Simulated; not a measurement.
## Si3N4 (P6_3/m): V_N, q = 0

One charge state (0) of a vacancy in Si3N4 (P6_3/m), run in a cell of 126 host atoms with 1 N taken out.

Calculated with an electronic-structure code; plane-wave PAW DFT, PBEsol and HSE06; relaxation and single points of a defect supercell.

## Step 1: The starting structure

The cell holds 125 atoms: 54 Si and 71 N. Its edges and angles: a = 13.206 Å, b = 13.206 Å, c = 8.731 Å, α = 90.0°, β = 90.0°, γ = 120.0°. It derives from Si3N4 (space group P6_3/m). Nearest the centre at fractional (0.576, 0.453, 0.583): Si59 at 1.74 Å, Si100 at 1.74 Å, Si56 at 1.74 Å, N62 at 2.78 Å, N81 at 2.82 Å, N122 at 2.82 Å, N74 at 2.82 Å, N115 at 2.82 Å.

The host's dielectric constants go in as inputs: (4.29, 4.29, 4.37) for the electrons alone, (8.29, 8.29, 8.25) with the ions, computed on the host (DFPT, PBEsol).

The cell's shortest repeat is 8.7 Å.

The run is spin-polarised, with the moment locked to 1 μB.

## Step 2: Geometry, PBEsol

Each atom starts 0.04 Å or so off its site in a random direction: a symmetric start keeps its symmetry, and would miss off-centre moves and Jahn–Teller distortions. Forces are taken at one point at (¼, ¼, ¼). The electron count is odd, so at least one spin is unpaired; this run locks the moment at 1 μB.

File q0_M1.relax/input.yaml:

```yaml
crystal:
  lattice:
    - [11.43668372, 6.60297242, 0.0]
    - [-11.43668372, 6.60297242, 0.0]
    - [0.0, 0.0, 2.91025635]
  atoms:
    - { symbol: Si, position: [0.019501, 0.806555, 0.75] }
    - { symbol: Si, position: [0.352834, 0.473222, 0.75] }
    - { symbol: Si, position: [0.686167, 0.139889, 0.75] }
    - { symbol: Si, position: [0.212945, 0.019501, 0.25] }
    - { symbol: Si, position: [0.546278, 0.686167, 0.25] }
    - { symbol: Si, position: [0.879612, 0.352834, 0.25] }
    - { symbol: Si, position: [0.139889, 0.453722, 0.25] }
    - { symbol: Si, position: [0.473222, 0.120388, 0.25] }
    - { symbol: Si, position: [0.806555, 0.787055, 0.25] }
    - { symbol: Si, position: [0.193445, 0.212945, 0.75] }
    - { symbol: Si, position: [0.526778, 0.879612, 0.75] }
    - { symbol: Si, position: [0.860111, 0.546278, 0.75] }
    - { symbol: Si, position: [0.120388, 0.647166, 0.75] }
    - { symbol: Si, position: [0.453722, 0.313833, 0.75] }
    - { symbol: Si, position: [0.787055, 0.980499, 0.75] }
    - { symbol: Si, position: [0.313833, 0.860111, 0.25] }
    - { symbol: Si, position: [0.647166, 0.526778, 0.25] }
    - { symbol: Si, position: [0.980499, 0.193445, 0.25] }
    - { symbol: "N", position: [0.0, 0.666667, 0.75] }
    - { symbol: "N", position: [0.333333, 0.333333, 0.75] }
    - { symbol: "N", position: [0.666667, 0.0, 0.75] }
    - { symbol: "N", position: [0.0, 0.333333, 0.25] }
    - { symbol: "N", position: [0.333333, 0.0, 0.25] }
    - { symbol: "N", position: [0.666667, 0.666667, 0.25] }
    - { symbol: "N", position: [0.213458, 0.456533, 0.75] }
    - { symbol: "N", position: [0.546792, 0.123199, 0.75] }
    - { symbol: "N", position: [0.880125, 0.789866, 0.75] }
    - { symbol: "N", position: [0.090259, 0.880125, 0.25] }
    - { symbol: "N", position: [0.423592, 0.546792, 0.25] }
    - { symbol: "N", position: [0.756926, 0.213458, 0.25] }
    - { symbol: "N", position: [0.123199, 0.576408, 0.25] }
    - { symbol: "N", position: [0.456533, 0.243074, 0.25] }
    - { symbol: "N", position: [0.789866, 0.909741, 0.25] }
    - { symbol: "N", position: [0.210134, 0.090259, 0.75] }
    - { symbol: "N", position: [0.543467, 0.756926, 0.75] }
    - { symbol: "N", position: [0.876801, 0.423592, 0.75] }
    - { symbol: "N", position: [0.119875, 0.210134, 0.25] }
    - { symbol: "N", position: [0.453208, 0.876801, 0.25] }
    - { symbol: "N", position: [0.786542, 0.543467, 0.25] }
    - { symbol: "N", position: [0.243074, 0.786542, 0.75] }
    - { symbol: "N", position: [0.576408, 0.453208, 0.75] }
    - { symbol: "N", position: [0.909741, 0.119875, 0.75] }
  supercell: [1, 1, 3]
  defects: [{ vacancy: 82 }]
basis:
  ecutwfc: 420
  xc_grid: 2
hamiltonian:
  xc: pbesol
  pseudopotentials: { kind: paw, paw: { folder: soft_1 }, xc_functional: pbe }
kpoints:
  mp_grid: { grid: [1, 1, 1], shift: [0.25, 0.25, 0.25] }
magnetization:
  spin_polarized: true
  initial_magnetization: 1
  spin_locking: { lock_magnetization: hard }
scf:
  occupations: { method: fixed }
  max_iter: 100
output:
  forces: true
  charged_corrections:
    epsilon: [4.29, 4.29, 4.37]
    static_epsilon: [8.29, 8.29, 8.25]
    defect_position: [0.576408, 0.453209, 0.583333]
relax:
  f_tol: 0.02
  max_steps: 60
  random_displacement: { amplitude: 0.04, seed: 7371 }
checkpoint:
  write: "../q0_M1.relax.run"
  compress: false
  write_wavefunctions: true
  write_every: 100000
```

Command:

```console
$ dft run input.yaml --threads 32 --pin off --max-ram 84787MiB --backend cuda --events-out ev --progress --plain --runs-dir out --max-vram 78GiB
```

Numbers of over 12 decimals in the logs are rounded to 6 here.

What it wrote:

```text
[... repeated set-up lines and file paths are left out, and long positions are rounded to six places ...]
Engine: dft, aarch64-unknown-linux-gnu
Pseudopotentials: kind: paw
Pseudopotential: Si, paw, valence charge 4, recommended cutoff 420 eV (normal), soft_1/Si.paw
Pseudopotential: N, paw, valence charge 5, recommended cutoff 420 eV (normal), soft_1/N.paw
Functional definition: PBEsol
  exchange = pbesol_x
  correlation = pbesol_c
[...]
Crystal: 125 atoms, lattice volume = 1318.627 Å³
Basis set: ecut = 420 eV, 25805 PW (Γ), exchange–correlation on 180×180×120 points (8 copies of the dense FFT grid, shifted against one another)
Bands: 411, of which v1, the nominal top of the filled ones, is band 286 counted from 1 (285 counted from 0)
Symmetry: 1 space group operations
k-points: 1
Non-local potential: Si, projectors of the file, l = 0: 2, l = 1: 2, l = 2: 1
Non-local potential: N, projectors of the file, l = 0: 2, l = 1: 2, l = 2: 1
PAW form: soft (Blöchl's): semilocal exchange-correlation on the pseudo side does not see the compensation charge
PAW frozen core: Si, regenerated for the run's functional, and the local potential with it (the file was generated under x = pbe(κ = 0.804, μ = 0.219515), c = pbe(β = 0.066725))
PAW frozen core: N, regenerated for the run's functional, and the local potential with it (the file was generated under x = pbe(κ = 0.804, μ = 0.219515), c = pbe(β = 0.066725))
PAW one-centre angular grid: Si, 110 points (default); XC on 64 Gauss nodes
PAW one-centre angular grid: N, 110 points (default); XC on 64 Gauss nodes
Initial density: superposition of atomic densities (chi_scale 0.1, normalization cell, long waves kept (reshape's long-wave potential 0.17 eV rms))
Starting moments: Σ|m| = 1 μB on 125 of 125 sites
Initial wavefunctions: pseudopotential atomic-orbital guess
[...]
Functional: x = pbesol(κ = 0.804, μ = 0.123457), c = pbesol(β = 0.046)
SCF iter   1: F=—  HF=-60671.033601 eV  |Δ(HF+E_count)|=         —  Δρ=7.35e-2 (↑7.31e-2 ↓7.35e-2)  dr2=2.98e2  dr2_m=9.47e-2  M=1.000 μB ∫|m|=1.027 μB  Hψ=3270
preconditioner: auto → Resta (q_TF=auto, 2.373 Å⁻¹)  ε∞=3.5  [insulator: Δε(μ)=0.145 eV  Ē_g=15.305 eV  n_scr=282 (ndim 8)  ℏωp=24.4 eV  f_vac=0.009  ε∞_Penn≈3.5]
spin=Collinear: Resta preconditioning applied to the charge; magnetization (m = ρ↑ − ρ↓) channel mixes plain (no charge-response kernel on spin).
SCF iter   2: F=—  HF=-60598.763012 eV  |Δ(HF+E_count)|=    7.23e1  Δρ=3.75e-2 (↑3.73e-2 ↓3.75e-2)  dr2=7.51e1  dr2_m=4.82e-2  M=1.000 μB ∫|m|=1.021 μB  Hψ=1419
[...]
SCF iter  10: F=-60576.826399 eV  HF=-60576.826398 eV  |Δ(HF+E_count)|=   3.48e-5  Δρ=6.23e-6 (↑6.23e-6 ↓5.58e-6)  dr2=1.88e-6  dr2_m=3.09e-8  M=1.000 μB ∫|m|=1.051 μB  Hψ=1973
SCF 1 converged in 10 iterations: F = -60576.826399 eV  dr2 = 1.88e-6
  greatest PAW one-centre occupation: 0.798 electrons in one spin orbital (limit 2), on the N atom at site 65 (counted from 0), in its partial waves of l = 0
relax step   1: F+E_penalty+E_count = -60576.82639941 eV  Δ(F+E_penalty+E_count) = +0.000e0 eV  max|allowed force component| = 2.340e0 eV/Å  Δτ_max = 0.0000 Å  (10 SCF iters, dr2 threshold 1.00e-5 eV, accepted)
[... the SCF cycles and remarks between the steps are left out from here to the last step ...]
relax step   2: F+E_penalty+E_count = -60579.21747544 eV  Δ(F+E_penalty+E_count) = -2.391e0 eV  max|allowed force component| = 1.541e0 eV/Å  Δτ_max = 0.1322 Å  (6 SCF iters, dr2 threshold 1.00e-4 eV, accepted)
relax step   3: F+E_penalty+E_count = -60580.38440586 eV  Δ(F+E_penalty+E_count) = -1.167e0 eV  max|allowed force component| = 3.226e-1 eV/Å  Δτ_max = 0.1304 Å  (6 SCF iters, dr2 threshold 1.00e-4 eV, accepted)
relax step   4: F+E_penalty+E_count = -60580.43370911 eV  Δ(F+E_penalty+E_count) = -4.930e-2 eV  max|allowed force component| = 1.500e-1 eV/Å  Δτ_max = 0.0219 Å  (5 SCF iters, dr2 threshold 6.50e-6 eV, accepted)
relax step   5: F+E_penalty+E_count = -60579.99967299 eV  Δ(F+E_penalty+E_count) = +4.340e-1 eV  max|allowed force component| = 1.557e0 eV/Å  Δτ_max = 0.2000 Å  (8 SCF iters, dr2 threshold 1.41e-6 eV, rejected (line search))
relax step   6: F+E_penalty+E_count = -60580.44652480 eV  Δ(F+E_penalty+E_count) = -1.282e-2 eV  max|allowed force component| = 8.937e-2 eV/Å  Δτ_max = 0.0210 Å  (9 SCF iters, accepted)
relax step   7: F+E_penalty+E_count = -60580.42797015 eV  Δ(F+E_penalty+E_count) = +1.855e-2 eV  max|allowed force component| = 5.133e-1 eV/Å  Δτ_max = 0.1000 Å  (7 SCF iters, dr2 threshold 1.73e-6 eV, rejected (line search))
relax step   8: F+E_penalty+E_count = -60580.45330180 eV  Δ(F+E_penalty+E_count) = -6.777e-3 eV  max|allowed force component| = 6.117e-2 eV/Å  Δτ_max = 0.0301 Å  (8 SCF iters, accepted)
relax step   9: F+E_penalty+E_count = -60580.44399892 eV  Δ(F+E_penalty+E_count) = +9.303e-3 eV  max|allowed force component| = 2.897e-1 eV/Å  Δτ_max = 0.0412 Å  (6 SCF iters, dr2 threshold 1.33e-6 eV, rejected (line search))
relax step  10: F+E_penalty+E_count = -60580.45480883 eV  Δ(F+E_penalty+E_count) = -1.507e-3 eV  max|allowed force component| = 2.867e-2 eV/Å  Δτ_max = 0.0202 Å  (7 SCF iters, accepted)
relax step  11: F+E_penalty+E_count = -60580.45500614 eV  Δ(F+E_penalty+E_count) = -1.973e-4 eV  max|allowed force component| = 2.036e-2 eV/Å  Δτ_max = 0.0037 Å  (6 SCF iters, accepted)
[...]
SCF iter   1: F=—  HF=-60580.455245 eV  |Δ(HF+E_count)|=         —  Δρ=5.48e-5 (↑5.47e-5 ↓5.48e-5)  dr2=1.29e-4  dr2_m=4.20e-7  M=1.000 μB ∫|m|=1.070 μB  Hψ=1572
[...]
SCF iter   2: F=—  HF=-60580.455236 eV  |Δ(HF+E_count)|=   8.99e-6  Δρ=3.77e-5 (↑3.77e-5 ↓3.77e-5)  dr2=6.00e-5  dr2_m=2.27e-7  M=1.000 μB ∫|m|=1.070 μB  Hψ=838
SCF iter   3: F=—  HF=-60580.455095 eV  |Δ(HF+E_count)|=   1.42e-4  Δρ=7.05e-6 (↑6.95e-6 ↓7.05e-6)  dr2=2.07e-6  dr2_m=1.50e-8  M=1.000 μB ∫|m|=1.070 μB  Hψ=1010
SCF iter   4: F=—  HF=-60580.455094 eV  |Δ(HF+E_count)|=   3.59e-7  Δρ=2.41e-6 (↑2.40e-6 ↓2.41e-6)  dr2=3.13e-7  dr2_m=2.57e-9  M=1.000 μB ∫|m|=1.070 μB  Hψ=1097
SCF iter   5: F=-60580.455094 eV  HF=-60580.455094 eV  |Δ(HF+E_count)|=   3.51e-9  Δρ=8.27e-7 (↑7.97e-7 ↓8.27e-7)  dr2=3.75e-8  dr2_m=2.84e-10  M=1.000 μB ∫|m|=1.070 μB  Hψ=2186
SCF 12 converged in 5 iterations: F = -60580.455094 eV  dr2 = 3.75e-8
relax step  12: F+E_penalty+E_count = -60580.45509437 eV  Δ(F+E_penalty+E_count) = -8.823e-5 eV  max|allowed force component| = 1.088e-2 eV/Å  Δτ_max = 0.0016 Å  (5 SCF iters, accepted)
[...]
NSCF: frozen V_eff on 1 k-points
the band table was solved once a step of the walk had ended and its energy, with any forces and stress, was formed, with the checks that follow a solve (5682 applications of the Hamiltonian). They found nothing against the state; [...]
SCF converged after 5 iterations
Magnetization: 1.0000 μB (286.0000 up, 285.0000 down)
Absolute magnetization: 1.0718 μB (∫|ρ↑−ρ↓|, with the PAW one-centre terms)
Spin contamination: 0.0029 ħ² per cell (⟨S²⟩ above its minimum at these occupations)
Per-site moments (μB) at R_I (Å): [(0.000104223, 0.714421), (1.9735308150808987e-5, 0.714649), (1.3922469214903288e-6, 0.714966), [... 6 left out ...]
Free energy (F): -60580.455094 eV
Harris-Foulkes:  -60580.455094 eV  (|F-HF|=1.24e-8)
Internal energy: -60580.455094 eV  (E = F + TS)
E sigma→0 (E₀):  -60580.455094 eV
Fermi energy:    9.562821 (↑ 9.562821, ↓ 7.829228) eV
--- Per-component energies (eV) ---
  E_band       = 459.997724
  E_kinetic    = 11805.746719
  E_local      = -18205.523646  (includes V_loc(G=0)·N_el)
  E_nonlocal   = 3635.480485
  E_hartree    = 6425.032379
  E_xc         = -7310.109316
  E_vxc        = -8050.313075  (∫ρ·V_xc dr)
  E_paw        = -35669.685768  (= ΣΔE_a)
  E_vpaw       = -1575.520544  (= ΣTr[D̂ρ^β])
  E_aug_tail   = 0.063565  (compensation charges beyond the density's cutoff)
  E_ewald      = -21265.158806
  E_core_change = 3.699294  (= ΣΔE_core)
  E_smearing   = -0.000000  (= −TS)
  E_closure    = 0.000000  (closes the sum)
  Σ components = -60580.455094   (vs F -60580.455094, Δ=0.00e0)
--- Forces (eV/Å), atoms counted from 1 ---
  atom   1  Si     0.00151645     0.00241695    -0.00019792
  atom   2  Si    -0.00229128    -0.00281763     0.00013341
  [... 4 atoms left out ...]
  [... 119 more lines of this table ...]
  max |Σ_I F_I| component: 4.81e-5 eV/Å
--- Band table (eV) ---
  k-point 0 ↑: bands = ["-9.8637", "-9.7139", "-9.6621", "-9.2330", "-9.1853", "-9.1311", "-9.0843", "-9.0382", "-8.8776", "-8.7830", [... rest cut ...]
  k-point 0 ↓: bands = ["-9.8601", "-9.7126", "-9.6529", "-9.2287", "-9.1824", "-9.1257", "-9.0833", "-9.0278", "-8.8738", "-8.7811", [... rest cut ...]
--- Relaxed structure (12 steps of the walk, 9 accepted, 0 SCFs on fresh bases) ---
  F+E_penalty+E_count = -60580.45509437 eV   max|allowed force component| = 1.088e-2 eV/Å
  atoms:
    - { symbol: Si, position: [0.019692, 0.807055, 0.248261] }
    - { symbol: Si, position: [0.353583, 0.473914, 0.250412] }
    [... 4 atoms left out ...]
  [... 119 more lines of this table ...]
```

Elapsed: 13 s, on 1 × NVIDIA GB200 with 32 threads of Arm Neoverse V2, shared host; peak memory 2.1 GiB.

The steps of the relaxation:

| step | energy less that of the first step (eV) | largest force component (eV/Å) |
| --- | --- | --- |
| 1 | 0.0000 | 2.3399 |
| 2 | -2.3911 | 1.5405 |
| 3 | -3.5580 | 0.3226 |
| 4 | -3.6073 | 0.1500 |
| 5 | -3.1733 | 1.5573 |
| 6 | -3.6201 | 0.0894 |
| 7 | -3.6016 | 0.5133 |
| 8 | -3.6269 | 0.0612 |
| 9 | -3.6176 | 0.2897 |
| 10 | -3.6284 | 0.0287 |
| 11 | -3.6286 | 0.0204 |
| 12 | -3.6287 | 0.0109 |

Relaxation steps 5, 7, 9 were tried and not accepted.

The atoms that moved most (Å, from the sites as typed, ahead of the random displacement, the mean shift of all atoms taken out):

| atom | dx | dy | dz | length |
| --- | --- | --- | --- | --- |
| Si100 | 0.001 | -0.197 | -0.094 | 0.219 |
| Si56 | -0.013 | 0.136 | 0.164 | 0.214 |
| N74 | 0.001 | 0.160 | 0.119 | 0.199 |
| N122 | -0.004 | -0.116 | -0.060 | 0.131 |
| N107 | 0.031 | -0.092 | -0.071 | 0.120 |
| N115 | 0.020 | -0.036 | 0.085 | 0.094 |
| Si14 | -0.003 | 0.050 | 0.071 | 0.087 |
| N32 | 0.001 | -0.003 | 0.081 | 0.081 |

The largest force component ends at 0.0109 eV/Å, within the tolerance of 0.02 eV/Å. The energy fell by 3.63 eV, counted from the randomly displaced start.

The atoms nearest to the centre after the run:

| atom | distance (Å) |
| --- | --- |
| Si100 | 1.558 |
| Si56 | 1.609 |
| Si59 | 1.786 |
| N74 | 2.628 |
| N122 | 2.701 |
| N62 | 2.726 |
| N107 | 2.739 |
| N81 | 2.847 |
| N115 | 2.892 |

## Step 3: Single point

The energy is taken again at the zone centre alone, on the same structure.

The sampling is now the zone centre alone.

File q0_M1.gamma/input.yaml:

```yaml
crystal:
  checkpoint: "../q0_M1.relax.run"
  host: checkpoint
basis:
  ecutwfc: 420
  xc_grid: 2
hamiltonian:
  xc: pbesol
  pseudopotentials: { kind: paw, paw: { folder: soft_1 }, xc_functional: pbe }
kpoints:
  mp_grid: { grid: [1, 1, 1] }
magnetization:
  spin_polarized: true
  initial_magnetization: 1
  spin_locking: { lock_magnetization: hard }
scf:
  occupations: { method: fixed }
  max_iter: 100
output:
  forces: true
  charged_corrections:
    epsilon: [4.29, 4.29, 4.37]
    static_epsilon: [8.29, 8.29, 8.25]
    defect_position: [0.576408, 0.453209, 0.583333]
  eigenvalues: true
checkpoint:
  read: "../q0_M1.relax.run"
  write: "../q0_M1.gamma.run"
  compress: false
  write_wavefunctions: false
  write_every: 100000
```

What it wrote:

```text
[...]
crystal.checkpoint: the structure is that of <dir>, a `relax` run, at its step 12: its result, under pbesol at a charge of 0 e; 125 atoms read, 0 with a starting moment; crystal.structure_sha256 for this input is
[...]
device memory: the entry about to start is reckoned to put 7.1 GiB on a device that reports 170.1 GiB free (of which the cap on the GPU budget leaves the run 78.0 GiB)
GPU FFT provider: cuFFT
GPU libraries: cuBLAS 13.8.1, cuFFT 12.4.0, cuSOLVER 12.3.2
GPU matrix products: emulated (plane waves: as basis.precision tells), large ones in fixed point in workspaces of 1.00 GiB
Crystal: 125 atoms, lattice volume = 1318.627 Å³
Basis set: ecut = 420 eV, 25805 PW (Γ), exchange–correlation on 180×180×120 points (8 copies of the dense FFT grid, shifted against one another)
Bands: 411, of which v1, the nominal top of the filled ones, is band 286 counted from 1 (285 counted from 0)
Symmetry: 1 space group operations
[...]
k-points: 1
[...]
Starting moments: Σ|m| = 1 μB on 125 of 125 sites; this step starts from the density that it was given
[...]
GPU buffer pool allocated for 486000 grid points (all kernels)
GPU transforms: local potential and band sums: pruned to the plane-wave sphere, on 90×90×60
[...]
iter 1 solved again at ethr=9.24e-6 eV; its pass at ethr=3.10e-3 eV (dr2=5.28e-2 eV) is discarded
[...]
SCF iter   8: F=-60577.682812 eV  HF=-60577.682812 eV  |Δ(HF+E_count)|=   7.41e-9  Δρ=3.91e-7 (↑3.85e-7 ↓3.91e-7)  dr2=7.96e-9  dr2_m=1.48e-10  M=1.000 μB ∫|m|=1.077 μB  Hψ=1928
SCF 1 converged in 8 iterations: F = -60577.682812 eV  dr2 = 7.96e-9
[...]
SCF converged after 8 iterations
Stability checked in part: among states of this total moment the steps that led to this state did not find it unstable. No probe was made; neither looks for a lower state of another moment (fixed_total_moment; see scf.lower_state_search)
Magnetization: 1.0000 μB (286.0000 up, 285.0000 down)
Absolute magnetization: 1.0791 μB (∫|ρ↑−ρ↓|, with the PAW one-centre terms)
[...]
Per-site moments (μB) at R_I (Å): [(0.000126195, 0.714421), (1.9491642365710205e-5, 0.714649), (-4.186592813180319e-6, 0.714966), [... 6 left out ...]
Free energy (F): -60577.682812 eV
[...]
Internal energy: -60577.682812 eV  (E = F + TS)
E sigma→0 (E₀):  -60577.682812 eV
Fermi energy:    9.715878 (↑ 9.715878, ↓ 7.882126) eV
[...]
--- Forces (eV/Å), atoms counted from 1 ---
  atom   1  Si    -0.00197259     0.06267199     0.00043387
  atom   2  Si    -0.03017308     0.04739387     0.00850517
  [... 4 atoms left out ...]
  [... 119 more lines of this table ...]
  max |Σ_I F_I| component: 3.82e-5 eV/Å
--- Band table (eV) ---
[...]
```

Elapsed: 2.1 s, on 1 × NVIDIA GB200 with 32 threads; peak memory 1.5 GiB.

Under PBEsol at the zone centre alone the largest force component on this structure is 0.22 eV/Å, so it isn't at rest in these settings. Filled and empty levels lie 0.79 eV apart.

The largest moments in the atoms' spheres: Si59 0.08, N66 0.04, N124 0.04, N115 0.04, N41 0.03, Si56 0.03 μB.

[end of part 1 of 2]

[Logs are printed without paths, hosts, clocks, repeated set-up lines and the standing remarks that a program may print on its own settings, such as how far it seeks lower states.]

[Hosts, paths, dates, database ids (printed as entryN), source tags and the programs' standing remarks are cut or masked in the printed files.]

[A defect's name tells the site on which it was built; relaxed atoms can leave that site.]

[For some hosts the program warned that the k-mesh of the response run may be too coarse for force constants and the static dielectric constant; such warnings are not shown here.]
